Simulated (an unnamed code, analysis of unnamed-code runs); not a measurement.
## V_F-V_F (F2 centre) (+2) in a 64-atom cell of LiF (Fm-3m)

One charge state (+2) of a complex in LiF (Fm-3m), run in a cell of 64 host atoms with 2 F taken out.

Program: the unnamed code. Level of theory: plane-wave PAW DFT, r2SCAN; relaxation and single points of a defect supercell at fixed charge in a uniform background. Results are calculated unless marked as measured.

### Step 1. Starting point

The cell holds 62 atoms: 32 Li and 30 F. Cell: a = 7.979 Å, b = 7.979 Å, c = 7.979 Å, α = 90.0°, β = 90.0°, γ = 90.0°. It derives from LiF (space group Fm-3m). Nearest the centre at fractional (0.250, 0.375, 0.375): Li11 at 1.41 Å, Li18 at 1.41 Å, Li32 at 2.44 Å, Li2 at 2.44 Å, F20 at 2.44 Å, Li24 at 2.44 Å, F13 at 2.44 Å, F44 at 2.44 Å. The cell carries charge +2.

Structure file:

```xyz
62
Lattice="7.9793 0.0000 0.0000 0.0000 7.9793 0.0000 0.0000 0.0000 7.9793" Properties=species:S:1:pos:R:3 pbc="T T T"
Li    0.0000    0.0000    0.0000
Li    0.0000    1.9948    1.9948
Li    1.9948    0.0000    1.9948
Li    1.9948    1.9948    0.0000
F     0.0000    0.0000    1.9948
F     0.0000    1.9948    0.0000
F     1.9948    0.0000    0.0000
Li    0.0000    0.0000    3.9896
Li    0.0000    1.9948    5.9845
Li    1.9948    0.0000    5.9845
Li    1.9948    1.9948    3.9896
F     0.0000    0.0000    5.9845
F     0.0000    1.9948    3.9896
F     1.9948    0.0000    3.9896
F     1.9948    1.9948    5.9845
Li    0.0000    3.9896    0.0000
Li    0.0000    5.9845    1.9948
Li    1.9948    3.9896    1.9948
Li    1.9948    5.9845    0.0000
F     0.0000    3.9896    1.9948
F     0.0000    5.9845    0.0000
F     1.9948    3.9896    0.0000
F     1.9948    5.9845    1.9948
Li    0.0000    3.9896    3.9896
Li    0.0000    5.9845    5.9845
Li    1.9948    3.9896    5.9845
Li    1.9948    5.9845    3.9896
F     0.0000    3.9896    5.9845
F     0.0000    5.9845    3.9896
F     1.9948    5.9845    5.9845
Li    3.9896    0.0000    0.0000
Li    3.9896    1.9948    1.9948
Li    5.9845    0.0000    1.9948
Li    5.9845    1.9948    0.0000
F     3.9896    0.0000    1.9948
F     3.9896    1.9948    0.0000
F     5.9845    0.0000    0.0000
F     5.9845    1.9948    1.9948
Li    3.9896    0.0000    3.9896
Li    3.9896    1.9948    5.9845
Li    5.9845    0.0000    5.9845
Li    5.9845    1.9948    3.9896
F     3.9896    0.0000    5.9845
F     3.9896    1.9948    3.9896
F     5.9845    0.0000    3.9896
F     5.9845    1.9948    5.9845
Li    3.9896    3.9896    0.0000
Li    3.9896    5.9845    1.9948
Li    5.9845    3.9896    1.9948
Li    5.9845    5.9845    0.0000
F     3.9896    3.9896    1.9948
F     3.9896    5.9845    0.0000
F     5.9845    3.9896    0.0000
F     5.9845    5.9845    1.9948
Li    3.9896    3.9896    3.9896
Li    3.9896    5.9845    5.9845
Li    5.9845    3.9896    5.9845
Li    5.9845    5.9845    3.9896
F     3.9896    3.9896    5.9845
F     3.9896    5.9845    3.9896
F     5.9845    3.9896    3.9896
F     5.9845    5.9845    5.9845
```

Known beforehand: the electronic dielectric constant, 2.09, and the static one, 9.00, computed on the host (DFPT, PBEsol, on the r2SCAN cell), and a cell off the functional's own equilibrium shifts the ionic part.

The cell's shortest repeat is 8.0 Å.

### Step 2. Relaxing the atoms, r2SCAN

Random displacements of about 0.05 Å break the site symmetry at the start, so that the relaxation can reach a distorted minimum if there is one. Forces are taken at the zone centre alone. The cell holds 2 electrons fewer than the neutral one, with a uniform background that keeps it neutral on the whole.

Input file qp2.relax_smeared/input.yaml:

```yaml
crystal:
  lattice:
    - [3.98963446, 0.0, 0.0]
    - [0.0, 3.98963446, 0.0]
    - [0.0, 0.0, 3.98963446]
  atoms:
    - { symbol: Li, position: [0.0, 0.0, 0.0] }
    - { symbol: Li, position: [0.0, 0.5, 0.5] }
    - { symbol: Li, position: [0.5, 0.0, 0.5] }
    - { symbol: Li, position: [0.5, 0.5, 0.0] }
    - { symbol: F, position: [0.0, 0.0, 0.5] }
    - { symbol: F, position: [0.0, 0.5, 0.0] }
    - { symbol: F, position: [0.5, 0.0, 0.0] }
    - { symbol: F, position: [0.5, 0.5, 0.5] }
  supercell: [2, 2, 2]
  defects: [{ vacancy: 30 }, { vacancy: 7 }]
total_charge: 2
basis:
  ecutwfc: 500
  xc_grid: 2
hamiltonian:
  xc: r2scan
kpoints:
  mp_grid: { grid: [1, 1, 1] }
scf:
  occupations: { method: fermi_dirac, width: 0.01 }
  max_iter: 100
output:
  forces: true
  charged_corrections:
    epsilon: 2.09
    static_epsilon: 9.0
    defect_position: [0.25, 0.375, 0.375]
relax:
  f_tol: 0.01
  max_steps: 80
  random_displacement: { amplitude: 0.05, seed: 4209 }
checkpoint:
  write: "../qp2.relax_smeared.run"
  compress: false
  write_wavefunctions: true
  write_every: 100000
```

The run is started by

```
$ dft run input.yaml --threads 4 --pin off --max-ram 14131MiB --backend cpu --events-out ev --progress --plain --runs-dir out
```

Numbers of over 12 decimals in the logs are rounded to 6 here.

The program printed:

```text
[... repeated set-up lines and file paths are left out, and long positions are rounded to six places ...]
Engine: dft, aarch64-unknown-linux-gnu
Pseudopotentials: kind: paw
Pseudopotential: Li, paw, valence charge 3, recommended cutoff 500 eV (meta_gga), Li.paw
Pseudopotential: F, paw, valence charge 7, recommended cutoff 500 eV (meta_gga), F.paw
Functional definition: r2SCAN
  parameter k0 = 0.174
  parameter k1 = 0.065
  parameter a1 = 4.9479
  exchange = r2scan_x(k0 = k0, k1 = k1, a1 = a1)
  correlation = r2scan_c
Crystal: 62 atoms, lattice volume = 508.030 Å³
Basis set: ecut = 500 eV, 12965 PW (Γ), exchange–correlation on 120×120×120 points (8 copies of the dense FFT grid, shifted against one another)
Bands: 214, of which v1, the nominal top of the filled ones, is band 152 counted from 1 (151 counted from 0)
Symmetry: 1 space group operations
k-points: 1
Non-local potential: Li, projectors of the file, l = 0: 3, l = 1: 2, l = 2: 1
Non-local potential: F, projectors of the file, l = 0: 2, l = 1: 2, l = 2: 1
PAW form: soft (Blöchl's): semilocal exchange-correlation on the pseudo side does not see the compensation charge
PAW frozen core: F, regenerated for the run's functional (the file was generated under x = pbe(κ = 0.804, μ = 0.219515), c = pbe(β = 0.066725))
PAW one-centre angular grid: Li, 302 points (default); XC on 327 of its mesh's 2665 points in the sphere
PAW one-centre angular grid: F, 302 points (default); XC on 160 Gauss nodes
Initial density: superposition of atomic densities (neutral atoms scaled as one to the charged cell's electrons: chi_scale 0, normalization atom), corrected by the library's trained network
Initial wavefunctions: pseudopotential atomic-orbital guess
Functional: x = r2scan, c = r2scan; τ floored in thin density (d = 2e-4 eV/Å³)
SCF iter   1: F=—  HF=-30970.689787 eV  |F-HF|=—  |Δ(HF+E_count)|=         —  Δρ=3.14e-2  dr2=8.62e0  dr2_τ=1.41e0  ethr=1.77e-3  ⟨swp⟩=6.0  Hψ=932  notcnv=0  defer=26
preconditioner: auto → Resta (q_TF=auto, 2.505 Å⁻¹)  ε∞=2.4  [insulator: Δε(μ)=7.028 eV  Ē_g=21.804 eV  σ=0.010 eV  W_gap=1.00  n_scr=146 (ndim 8)  ℏωp=25.5 eV  f_vac=0.000  D(μ)=0.00/eV (n_scr^D=0)  ε∞_Penn≈2.4]
SCF iter   2: F=—  HF=-30969.199763 eV  |F-HF|=—  |Δ(HF+E_count)|=    1.49e0  Δρ=1.09e-2  dr2=2.00e0  dr2_τ=6.38e-2  ethr=1.77e-3  ⟨swp⟩=3.0  Hψ=406  notcnv=0  defer=55
SCF iter   3: F=—  HF=-30968.776477 eV  |F-HF|=—  |Δ(HF+E_count)|=   4.23e-1  Δρ=5.18e-3  dr2=4.11e-1  dr2_τ=1.11e-2  ethr=6.57e-4  ⟨swp⟩=3.0  Hψ=323  notcnv=0  defer=55
SCF iter   4: F=—  HF=-30968.790394 eV  |F-HF|=—  |Δ(HF+E_count)|=   1.39e-2  Δρ=1.62e-3  dr2=1.39e-2  dr2_τ=1.02e-3  ethr=1.35e-4  ⟨swp⟩=3.0  Hψ=411  notcnv=0  defer=55
SCF iter   5: F=—  HF=-30968.793310 eV  |F-HF|=—  |Δ(HF+E_count)|=   2.92e-3  Δρ=4.67e-4  dr2=8.17e-4  dr2_τ=6.83e-5  ethr=4.56e-6  ⟨swp⟩=3.0  Hψ=319  notcnv=0  defer=55
SCF iter   6: F=—  HF=-30968.793156 eV  |F-HF|=—  |Δ(HF+E_count)|=   1.53e-4  Δρ=2.67e-4  dr2=1.84e-4  dr2_τ=2.16e-5  ethr=2.69e-7  ⟨swp⟩=2.0  Hψ=340  notcnv=0  defer=55
SCF iter   7: F=—  HF=-30968.793120 eV  |F-HF|=—  |Δ(HF+E_count)|=   3.66e-5  Δρ=4.00e-5  dr2=6.86e-6  dr2_τ=5.92e-7  ethr=6.04e-8  ⟨swp⟩=2.0  Hψ=280  notcnv=0  defer=55
SCF iter   8: F=-30968.793120 eV  HF=-30968.793121 eV  |F-HF|=3.40e-7  |Δ(HF+E_count)|=   9.30e-7  Δρ=1.40e-5  dr2=5.91e-7  dr2_τ=5.67e-8  ethr=8.22e-10  ⟨swp⟩=3.0  Hψ=522  notcnv=0
SCF 1 converged in 8 iterations: F = -30968.793120 eV  dr2 = 5.91e-7
  greatest PAW one-centre occupation: 0.999 electrons in one spin orbital (limit 2), on the Li atom at site 56 (counted from 0), in its partial waves of l = 0
relax step   1: F+E_penalty+E_count = -30968.79312034 eV  Δ(F+E_penalty+E_count) = +0.000e0 eV  max|allowed force component| = 1.866e0 eV/Å  Δτ_max = 0.0000 Å  (8 SCF iters, dr2 threshold 2.50e-6 eV, accepted)
[... the SCF cycles and remarks between the steps are left out from here to the last step ...]
relax step   2: F+E_penalty+E_count = -30971.37712644 eV  Δ(F+E_penalty+E_count) = -2.584e0 eV  max|allowed force component| = 7.522e-1 eV/Å  Δτ_max = 0.1739 Å  (7 SCF iters, dr2 threshold 1.00e-4 eV, accepted)
relax step   3: F+E_penalty+E_count = -30972.00644161 eV  Δ(F+E_penalty+E_count) = -6.293e-1 eV  max|allowed force component| = 2.374e-1 eV/Å  Δτ_max = 0.1666 Å  (6 SCF iters, dr2 threshold 3.54e-5 eV, accepted)
relax step   4: F+E_penalty+E_count = -30972.06207459 eV  Δ(F+E_penalty+E_count) = -5.563e-2 eV  max|allowed force component| = 7.301e-3 eV/Å  Δτ_max = 0.0628 Å  (6 SCF iters, dr2 threshold 5.61e-6 eV, accepted)
iter 1 solved again at ethr=7.80e-10 eV; its pass at ethr=3.10e-3 eV (dr2=2.37e-6 eV) is discarded
SCF iter   1: F=—  HF=-30972.062075 eV  |F-HF|=—  |Δ(HF+E_count)|=         —  Δρ=2.69e-5  dr2=2.37e-6  dr2_τ=2.06e-7  ethr=7.80e-10  ⟨swp⟩=1.0  Hψ=598  notcnv=0  defer=54
SCF iter   2: F=—  HF=-30972.062075 eV  |F-HF|=—  |Δ(HF+E_count)|=   8.42e-8  Δρ=8.06e-6  dr2=4.00e-7  dr2_τ=4.33e-8  ethr=7.79e-10  ⟨swp⟩=2.0  Hψ=277  notcnv=0  defer=54
SCF iter   3: F=—  HF=-30972.062075 eV  |F-HF|=—  |Δ(HF+E_count)|=   1.54e-7  Δρ=4.37e-6  dr2=1.47e-7  dr2_τ=6.61e-9  ethr=3.29e-11  ⟨swp⟩=3.0  Hψ=522  notcnv=0
SCF iter   4: F=-30972.062075 eV  HF=-30972.062075 eV  |F-HF|=8.88e-10  |Δ(HF+E_count)|=   8.74e-8  Δρ=8.46e-7  dr2=2.49e-9  dr2_τ=2.46e-10  ethr=3.29e-11  ⟨swp⟩=3.0  Hψ=522  notcnv=0
SCF 5 converged in 4 iterations: F = -30972.062075 eV  dr2 = 2.49e-9
relax step   5: F+E_penalty+E_count = -30972.06207546 eV  Δ(F+E_penalty+E_count) = -8.693e-7 eV  max|allowed force component| = 7.401e-3 eV/Å  Δτ_max = 0.0000 Å  (4 SCF iters, accepted)
NSCF: frozen V_eff on 1 k-points
the band table was solved once a step of the walk had ended and its energy, with any forces and stress, was formed, with the checks that follow a solve (958 applications of the Hamiltonian). They found nothing against the state; [...]
iter 1 solved again at ethr=1.00e-12 eV; its pass at ethr=3.10e-3 eV (dr2=2.50e-9 eV) is discarded
SCF iter   1: F=—  HF=-30972.062075 eV  |F-HF|=—  |Δ(HF+E_count)|=         —  Δρ=8.47e-7  dr2=2.49e-9  dr2_τ=2.47e-10  ethr=1.00e-12  ⟨swp⟩=2.0  Hψ=750  notcnv=0
SCF iter   2: F=-30972.062075 eV  HF=-30972.062075 eV  |F-HF|=7.57e-10  |Δ(HF+E_count)|=  7.49e-10  Δρ=3.72e-7  dr2=7.36e-10  dr2_τ=5.58e-11  ethr=1.00e-12  ⟨swp⟩=2.0  Hψ=370  notcnv=0
SCF 6 converged in 2 iterations: F = -30972.062075 eV  dr2 = 7.36e-10
NSCF: frozen V_eff on 1 k-points
the band table was solved once a step of the walk had ended and its energy, with any forces and stress, was formed, with the checks that follow a solve (737 applications of the Hamiltonian). They found nothing against the state; [...]
SCF converged after 2 iterations
Free energy (F): -30972.062075 eV
Harris-Foulkes:  -30972.062075 eV  (|F-HF|=7.57e-10)
Internal energy: -30972.062075 eV  (E = F + TS)
E sigma→0 (E₀):  -30972.062075 eV
Fermi energy:    4.093274 eV
--- Per-component energies (eV) ---
  E_band       = -4018.553834
  E_kinetic    = 7003.827948
  E_local      = -20475.290520  (includes V_loc(G=0)·N_el)
  E_nonlocal   = 1121.650774
  E_hartree    = 7325.120803
  E_xc         = -2741.758217
  E_vxc        = -4011.424018  (∫ρ·V_xc dr)
  E_paw        = -6794.668815  (= ΣΔE_a)
  E_vpaw       = -2599.208464  (= ΣTr[D̂ρ^β])
  E_aug_tail   = 0.031074  (compensation charges beyond the density's cutoff)
  E_vtau       = 291.618348  (kinetic-family band-sum trace: ∫τ·v_τ [+ j·A + Jᵃ·Aᵃ] dr)
  E_ewald      = -16410.033376
  E_core_change = -0.941746  (= ΣΔE_core)
  E_smearing   = -0.000000  (= −TS)
  E_closure    = -0.000000  (closes the sum)
  E_deformation_potential = 31.316670  (in the stress; not in F)
  Σ components = -30972.062075   (vs F -30972.062075, Δ=0.00e0)
--- Forces (eV/Å), atoms counted from 1 ---
  atom   1  Li     0.00051610     0.00132803     0.00186329
  atom   2  Li     0.00747017     0.00310512     0.00249367
  [... 8 atoms left out ...]
  atom  11  Li     0.00053458     0.00408928    -0.00367143
  [... 1 atom left out ...]
  atom  13  F      0.00478793    -0.00463792     0.00436904
  [... 4 atoms left out ...]
  atom  18  Li    -0.00175857    -0.00392160     0.00417359
  [... 1 atom left out ...]
  atom  20  F     -0.00102786     0.00678387    -0.00669271
  [... 3 atoms left out ...]
  atom  24  Li     0.00703947    -0.00396387    -0.00433826
  [... 7 atoms left out ...]
  atom  32  Li    -0.00650755     0.00460483     0.00350945
  [... 11 atoms left out ...]
  atom  44  F      0.00058004    -0.00517701     0.00496012
  [... 6 atoms left out ...]
  atom  51  F     -0.00357058     0.00265660    -0.00323476
  [... 3 atoms left out ...]
  atom  55  Li    -0.00634130    -0.00383252    -0.00383905
  [... 7 atoms left out ...]
  max |Σ_I F_I| component: 3.97e-3 eV/Å
--- Charged-cell corrections in eV (Makov–Payne, q = +2.000 e, ε = 9.000) ---
  F (periodic)     = -30972.062075  (uncorrected; the corrections below are reported, never added to it)
  E_corr1          = +1.137840  (monopole, q²α_M/2εL)
  F Makov-Payne    = -30970.924236  (F + E_corr1; no measured alignment; for a localised charge, not one spread in a band: unchecked)
  no potential alignment in this run, which stands beside a crystal: run the host's input off dft write-host-input, and read the two finished runs by dft place-levels (neither reads a slab, a wire or a sheet, whose cell leaves a vacuum)
--- Band table (eV) ---
  k-point 0: bands = ["-41.6170", "-41.6151", "-41.5197", "-41.5093", [... 206 left out ...] "18.7627", "18.9516", "19.3587", "19.4174"]
--- Relaxed structure (5 steps of the walk, 5 accepted, 0 SCFs on fresh bases) ---
  F+E_penalty+E_count = -30972.06207546 eV   max|allowed force component| = 7.401e-3 eV/Å
  atoms:
    - { symbol: Li, position: [-0.002285, -0.000672, -0.000242] }
    - { symbol: Li, position: [-0.021555, 0.248518, 0.248843] }
    [... 8 atoms left out ...]
    - { symbol: Li, position: [0.249246, 0.222430, 0.526956] }
    [... 1 atom left out ...]
    - { symbol: F, position: [0.017956, 0.256947, 0.492478] }
    [... 4 atoms left out ...]
    - { symbol: Li, position: [0.250005, 0.526644, 0.222742] }
    [... 1 atom left out ...]
    - { symbol: F, position: [0.018949, 0.491722, 0.257673] }
    [... 3 atoms left out ...]
    - { symbol: Li, position: [-0.021551, 0.500620, 0.500922] }
    [... 7 atoms left out ...]
    - { symbol: Li, position: [0.520754, 0.248406, 0.248814] }
    [... 11 atoms left out ...]
    - { symbol: F, position: [0.480328, 0.257288, 0.492091] }
    [... 6 atoms left out ...]
    - { symbol: F, position: [0.481224, 0.492138, 0.257248] }
    [... 3 atoms left out ...]
    - { symbol: Li, position: [0.520755, 0.500568, 0.500968] }
    [... 7 atoms left out ...]
```

Wall time 36 s (4 threads of Arm Neoverse V1, shared host); peak memory 0.83 GiB.

Step by step:

| step | energy less that of the first step (eV) | largest force component (eV/Å) |
| --- | --- | --- |
| 1 | 0.0000 | 1.8655 |
| 2 | -2.5840 | 0.7522 |
| 3 | -3.2133 | 0.2374 |
| 4 | -3.2690 | 0.0073 |
| 5 | -3.2690 | 0.0074 |

The atoms that moved most (Å, from the sites as typed, ahead of the random displacement, the mean shift of all atoms taken out):

```
atom      dx      dy      dz  length
Li18   0.003   0.216  -0.216   0.306
Li11  -0.003  -0.216   0.216   0.306
 Li4   0.001  -0.031  -0.184   0.186
Li27   0.000   0.184   0.031   0.186
 Li3   0.000  -0.183  -0.031   0.186
Li26   0.000   0.031   0.183   0.186
 F20   0.154  -0.062   0.062   0.178
 F44  -0.154   0.062  -0.062   0.177
```

The largest force component ends at 0.0074 eV/Å, within the tolerance of 0.01 eV/Å. The energy fell by 3.27 eV, counted from the randomly displaced start.

Neighbours of the ideal centre at the end:

```
atom  distance (Å)
Li18         1.715
Li11         1.718
 F44         2.266
 F20         2.268
 F51         2.272
 F13         2.279
Li55         2.585
Li32         2.589
Li24         2.590
 Li2         2.594
```

[end of part 1 of 2]

[Logs are printed without paths, hosts, clocks, repeated set-up lines and the standing remarks that a program may print on its own settings, such as how far it seeks lower states.]

[Hosts, paths, dates, database ids (printed as entryN), source tags and the programs' standing remarks are cut or masked in the printed files.]

[A defect's name tells the site on which it was built; relaxed atoms can leave that site.]

[For some hosts the program warned that the k-mesh of the response run may be too coarse for force constants and the static dielectric constant; such warnings are not shown here.]
